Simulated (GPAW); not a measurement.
Two runs on HgS (Cinnabar).

```cif
data_structure
_symmetry_space_group_name_H-M 'P 1'
_symmetry_Int_Tables_number 1
_cell_length_a 4.1450
_cell_length_b 4.1450
_cell_length_c 9.4960
_cell_angle_alpha 90.000
_cell_angle_beta 90.000
_cell_angle_gamma 120.000
_cell_volume 141.29
loop_
_atom_site_label
_atom_site_type_symbol
_atom_site_fract_x
_atom_site_fract_y
_atom_site_fract_z
_atom_site_occupancy
Hg1 Hg 0.71980 0.00000 0.66667 1
Hg2 Hg 0.00000 0.71980 0.33333 1
Hg3 Hg 0.28020 0.28020 0.00000 1
S4 S 0.48890 0.00000 0.16667 1
S5 S 0.00000 0.48890 0.83333 1
S6 S 0.51110 0.51110 0.50000 1
```

The cell and positions come from the Crystallography Open Database and are kept as given unless a step says otherwise. Spin-orbit coupling is left out unless a run names it.

The first (GPAW, G0W0 on PBE, PAW, 3×3×2 mesh, 113 bands, screening to 50 eV, Godby-Needs plasmon pole) moved the gap on the mesh from 1.47 eV to 2.31 eV.

**Question.** What gap does the second give (GPAW, G0W0 with rALDA vertex on PBE, PAW, 3×3×2 mesh, 52 bands, screening to 30 eV, Godby-Needs plasmon pole)?

2.38 eV, that is +0.08 eV from the first. 

These stock PAW sets were not made for GW.

In the G0W0 with rALDA vertex run levels were corrected at 1 k point alone, so a gap called «on the mesh» is the least over those, and an edge elsewhere would be missed.

Wall times in the study that this comes from, which may hold more runs than are used here (GPAW, PBE, HgS, 6 atoms, k-mesh 3×3×2, cutoff 450 eV), all on 4 MPI ranks of Arm Neoverse V1, shared host:

| run | bands | screening cutoff | frequencies | wall time |
| --- | --- | --- | --- | --- |
| states at fixed density | 123 | – | – | 31 s |
| GW | 113 | 50 eV | plasmon pole | 2.3 min |
| GW | 52 | 30 eV | plasmon pole | 36 s |

Each time is that of one step. Some steps read the files of earlier runs, which need not all be listed here.

[Paths, hosts, dates, memory and timing lines, banners, echoed tables and standing remarks are left out of the program output.]

[Logs are printed without paths, hosts, clocks, repeated set-up lines and the standing remarks that a program may print on its own settings, such as how far it seeks lower states.]

[Runs of the session that timed out or met a known fault of the program may be left out.]

[Hosts, paths, dates, database ids (printed as entryN), source tags and the programs' standing remarks are cut or masked in the printed files.]
